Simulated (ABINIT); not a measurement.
## K2S (Fm-3m): G0W0 in ABINIT against the k mesh

Aim: move the k mesh of a G0W0 run on K2S (Fm-3m) over a wide range.

Method: PBE and many-body steps on it, plane waves, in ABINIT 10.8.3.

Report form: the programs' logs are mostly left out.

### 1. Starting point

Symmetry: Fm-3m, No. 225, cubic system. Conventional cell: a = 7.391 Å, b = 7.391 Å, c = 7.391 Å, α = 90.00°, β = 90.00°, γ = 90.00°. Nearest to K lie 4 S at 3.20 Å. S has 8 K at 3.20 Å nearest. Farther neighbours and most contacts between anions are not listed.

The cell and positions come from the Crystallography Open Database and are kept as given unless a step says otherwise.

### 2. Empty states on the mesh, 2×2×2 mesh, 192 bands

This step: ABINIT 10.8.3; DFT, PBE, plane waves, norm-conserving pseudopotentials.

The sums over transitions need many empty states on a uniform mesh; this step solves for them.

The input, run.abi:

```
acell 3*1.0 Angstrom
rprim 
  -0.000000000000 3.695500000000 3.695500000000
  3.695500000000 -0.000000000000 3.695500000000
  3.695500000000 3.695500000000 -0.000000000000
ntypat 2
znucl 19 16
natom 3
typat 1 1 2
xred 
  0.250000000000 0.250000000000 0.250000000000
  0.750000000000 0.750000000000 0.750000000000
  0.000000000000 0.000000000000 0.000000000000
pp_dirpath "pseudos"
pseudos "K.upf, S.upf"
ecut 33
ngkpt 2 2 2
nshiftk 1
shiftk 0 0 0
kptopt 1
chksymbreak 0
iscf -2
irdden 1
istwfk *1
nband 192
nbdbuf 16
tolwfr 1e-09
nstep 60
prtvol 0
indata_prefix "in"
outdata_prefix "out"
tmpdata_prefix "tmp"
```

The run is started by

```sh
> OMP_NUM_THREADS=1 mpirun -n 4 abinit run.abi > log
```

Run time: 45 s. Hardware: 4 MPI ranks of Arm Neoverse V2, shared host; peak memory 0.39 GiB.

This step gave:

- gap: 2.395 eV
- k of the valence top: 0.5, 0.5, 0
- k of the conduction bottom: 0, 0, 0
- least direct gap: 2.597 eV
- k points computed: 3
- lowest point of the top converged band, above the valence top: 73.9178 eV

On this mesh the gap is 2.395 eV.

The density comes from a self-consistent run that is not shown.

### 3. Empty states on the mesh, 1×1×1 mesh, 57 bands

run.abi: that of step 2 with these lines changed.

```diff
@@ -16,3 +16,3 @@
 ecut 33
-ngkpt 2 2 2
+ngkpt 1 1 1
 nshiftk 1
@@ -24,4 +24,4 @@
 istwfk *1
-nband 192
-nbdbuf 16
+nband 57
+nbdbuf 4
 tolwfr 1e-09
```

Run time: 10 s. Hardware: 4 MPI ranks; peak memory 0.29 GiB; 40 s of CPU time.

This step gave:

| Quantity | Value |
| --- | --- |
| gap | 2.597 eV |
| k of the valence top | 0, 0, 0 |
| k of the conduction bottom | 0, 0, 0 |
| least direct gap | 2.597 eV |
| k points computed | 1 |
| lowest point of the top converged band, above the valence top | 26.71 eV |

On this mesh the gap is 2.597 eV.

### 4. Empty states on the mesh, 4×4×4 mesh, 57 bands

run.abi: that of step 3 with these lines changed.

```diff
@@ -16,3 +16,3 @@
 ecut 33
-ngkpt 1 1 1
+ngkpt 4 4 4
 nshiftk 1
```

Elapsed: 17 s, on 4 MPI ranks; peak memory 0.34 GiB.

Numbers from this step:

* gap: 2.395 eV
* k of the valence top: 0.5, 0.5, 0
* k of the conduction bottom: 0, 0, 0
* least direct gap: 2.597 eV
* k points computed: 8
* lowest point of the top converged band, above the valence top: 26.15 eV

On this mesh the gap is 2.395 eV.

### 5. Screening, 1×1×1 mesh, 53 bands, screening to 106.1 eV

The RPA dielectric matrix is built and inverted for each q.

This step: RPA screening on PBE, plane waves, norm-conserving pseudopotentials.

run.abi: that of step 4 with these lines changed.

```diff
@@ -16,3 +16,3 @@
 ecut 33
-ngkpt 4 4 4
+ngkpt 1 1 1
 nshiftk 1
@@ -21,10 +21,11 @@
 chksymbreak 0
-iscf -2
-irdden 1
 istwfk *1
-nband 57
-nbdbuf 4
-tolwfr 1e-09
-nstep 60
-prtvol 0
+occopt 1
+irdwfk 1
+optdriver 3
+nband 53
+ecuteps 3.9
+inclvkb 2
+awtr 1
+symchi 1
 indata_prefix "in"
```

The job ended after 2.6 s (4 MPI ranks; peak memory 0.14 GiB).

This step gave:

```
ε∞ with local fields, on this mesh, along the program's q direction : 7.721
the same without local fields                                       : 9.881
plasma frequency                                                    : 18.11 eV
plane waves in the screening matrix                                 : 259
```

Local fields lower ε∞ by 22 %. On a Γ-centred mesh this coarse the value itself is usually too large, while a short band sum pulls it down.

### 6. 1×1×1

This step: G0W0 on PBE, plane waves, norm-conserving pseudopotentials.

run.abi: that of step 5 with these lines changed.

```diff
@@ -24,8 +24,15 @@
 irdwfk 1
-optdriver 3
+optdriver 4
 nband 53
+gwcalctyp 0
+ecutsigx 33
+symsigma 1
+nkptgw 1
+kptgw 
+  0.0000000000 0.0000000000 0.0000000000
+bdgw 
+  10 15
 ecuteps 3.9
-inclvkb 2
-awtr 1
-symchi 1
+irdscr 1
+ppmodel 1
 indata_prefix "in"
```

The job ended after 2.7 s (4 MPI ranks; peak memory 0.18 GiB).

Numbers from this step:

```yaml
g0w0_gap_on_the_points_computed: 2.556 eV
starting_gap_on_the_mesh: 2.597 eV
k_of_the_valence_top: 0, 0, 0
k_of_the_conduction_bottom: 0, 0, 0
z_at_the_valence_top: 0.719
z_at_the_conduction_bottom: 0.757
least_direct_g0w0_gap_on_the_computed_points: 2.556 eV
```

### 7. Screening, 2×2×2 mesh, 53 bands, screening to 106.1 eV

This step: RPA screening on PBE, plane waves, norm-conserving pseudopotentials.

run.abi: that of step 6 with these lines changed.

```diff
@@ -16,3 +16,3 @@
 ecut 33
-ngkpt 1 1 1
+ngkpt 2 2 2
 nshiftk 1
@@ -24,15 +24,8 @@
 irdwfk 1
-optdriver 4
+optdriver 3
 nband 53
-gwcalctyp 0
-ecutsigx 33
-symsigma 1
-nkptgw 1
-kptgw 
-  0.0000000000 0.0000000000 0.0000000000
-bdgw 
-  10 15
 ecuteps 3.9
-irdscr 1
-ppmodel 1
+inclvkb 2
+awtr 1
+symchi 1
 indata_prefix "in"
```

It took 4.2 s on 4 MPI ranks; peak memory 0.65 GiB.

Numbers from this step:

```
ε∞ with local fields, on this mesh, along the program's q direction : 3.500
the same without local fields                                       : 4.283
plasma frequency                                                    : 18.11 eV
plane waves in the screening matrix                                 : 259
```

### 8. 2×2×2

The self-energy is evaluated for the states that the input lists, and the levels follow from it, in one-shot runs by the linearised quasiparticle equation.

This step: G0W0 on PBE, plane waves, norm-conserving pseudopotentials.

run.abi: that of step 7 with these lines changed.

```diff
@@ -24,8 +24,17 @@
 irdwfk 1
-optdriver 3
+optdriver 4
 nband 53
+gwcalctyp 0
+ecutsigx 33
+symsigma 1
+nkptgw 2
+kptgw 
+  0.5000000000 0.5000000000 0.0000000000
+  0.0000000000 0.0000000000 0.0000000000
+bdgw 
+  11 14
+  10 15
 ecuteps 3.9
-inclvkb 2
-awtr 1
-symchi 1
+irdscr 1
+ppmodel 1
 indata_prefix "in"
```

Wall time 4.2 s (4 MPI ranks); peak memory 0.75 GiB.

Numbers from this step:

* G0W0 gap on the points computed: 3.634 eV
* starting gap on the mesh: 2.395 eV
* k of the valence top: 0.5, 0.5, 0
* k of the conduction bottom: 0, 0, 0
* Z at the valence top: 0.788
* Z at the conduction bottom: 0.843
* least direct G0W0 gap on the computed points: 3.829 eV

The gap on the mesh goes from 2.40 eV to 3.63 eV, a correction of +1.24 eV.

### 9. Screening, 4×4×4 mesh, 53 bands, screening to 106.1 eV

This step: RPA screening on PBE, plane waves, norm-conserving pseudopotentials.

run.abi: that of step 8 with these lines changed.

```diff
@@ -16,3 +16,3 @@
 ecut 33
-ngkpt 2 2 2
+ngkpt 4 4 4
 nshiftk 1
@@ -24,17 +24,8 @@
 irdwfk 1
-optdriver 4
+optdriver 3
 nband 53
-gwcalctyp 0
-ecutsigx 33
-symsigma 1
-nkptgw 2
-kptgw 
-  0.5000000000 0.5000000000 0.0000000000
-  0.0000000000 0.0000000000 0.0000000000
-bdgw 
-  11 14
-  10 15
 ecuteps 3.9
-irdscr 1
-ppmodel 1
+inclvkb 2
+awtr 1
+symchi 1
 indata_prefix "in"
```

Elapsed: 20 s, on 4 MPI ranks; peak memory 1.1 GiB.

This step gave:

```
ε∞ with local fields, on this mesh, along the program's q direction : 2.832
the same without local fields                                       : 3.538
plasma frequency                                                    : 18.11 eV
plane waves in the screening matrix                                 : 259
```

### 10. 4×4×4

This step: G0W0 on PBE, plane waves, norm-conserving pseudopotentials.

run.abi: that of step 9 with these lines changed.

```diff
@@ -24,8 +24,17 @@
 irdwfk 1
-optdriver 3
+optdriver 4
 nband 53
+gwcalctyp 0
+ecutsigx 33
+symsigma 1
+nkptgw 2
+kptgw 
+  0.5000000000 0.5000000000 0.0000000000
+  0.0000000000 0.0000000000 0.0000000000
+bdgw 
+  11 14
+  10 15
 ecuteps 3.9
-inclvkb 2
-awtr 1
-symchi 1
+irdscr 1
+ppmodel 1
 indata_prefix "in"
```

The job ended after 7.5 s (4 MPI ranks; peak memory 1.2 GiB; 29 s of CPU time).

This step gave:

```yaml
g0w0_gap_on_the_points_computed: 3.845 eV
starting_gap_on_the_mesh: 2.395 eV
k_of_the_valence_top: 0.5, 0.5, 0
k_of_the_conduction_bottom: 0, 0, 0
least_direct_g0w0_gap_on_the_computed_points: 4.029 eV
```

Against the run before, the gap moves by +0.211 eV.

### 11. Side by side

Times are wall times on 4 MPI ranks of Arm Neoverse V2, shared host, good to a factor of about two. A run's time includes the screening step that it read.

| run | mesh | bands | screening cutoff (eV) | DFT gap (eV) | gap on the mesh (eV) | direct (eV) | ε∞ used | time |
| --- | --- | --- | --- | --- | --- | --- | --- | --- |
| 1×1×1 | 1×1×1 | 53 | 106.1 | 2.597 | 2.556 | 2.556 | 7.72 | 5.2 s |
| 2×2×2 | 2×2×2 | 53 | 106.1 | 2.395 | 3.634 | 3.829 | 3.50 | 8.4 s |
| 4×4×4 | 4×4×4 | 53 | 106.1 | 2.395 | 3.845 | 4.029 | 2.83 | 28 s |

### 12. What came out

| Item | Value |
| --- | --- |
| 1×1×1 | 2.556 eV |
| 2×2×2 | 3.634 eV |
| 4×4×4 | 3.845 eV |
| known limits | not at the basis limit; coarse k mesh |

What this shows: The setting moved: k mesh. From 1×1×1 to 4×4×4 the gap moves by +1.29 eV, for 5.3 times the time. The last step still moves it by +0.211 eV. Bands and screening cutoff are coupled, so a series along one setting does not show full convergence. Bands and cutoff are finite, so the gap is not at the basis limit. The miss can reach some tenths of an eV and take either sign; the mesh is an error of its own. The 1×1×1 mesh is coarse for this cell, which bears on the long-range parts of exchange and screening.

[Paths, hosts, dates, memory and timing lines, banners, echoed tables and standing remarks are left out of the program output.]

[Logs are printed without paths, hosts, clocks, repeated set-up lines and the standing remarks that a program may print on its own settings, such as how far it seeks lower states.]

[Runs of the session that timed out or met a known fault of the program may be left out.]

[Hosts, paths, dates, database ids (printed as entryN), source tags and the programs' standing remarks are cut or masked in the printed files.]

[G0W0 gaps are taken among the corrected bands and points alone; a level outside them can change the order at an edge.]

[Where the unnamed code stands beside ABINIT at settings called matched, ABINIT's density can come from a denser mesh and the files from another edition; pairs whose starting gaps differed by over 0.03 eV were left out, so agreement reads better than it is.]
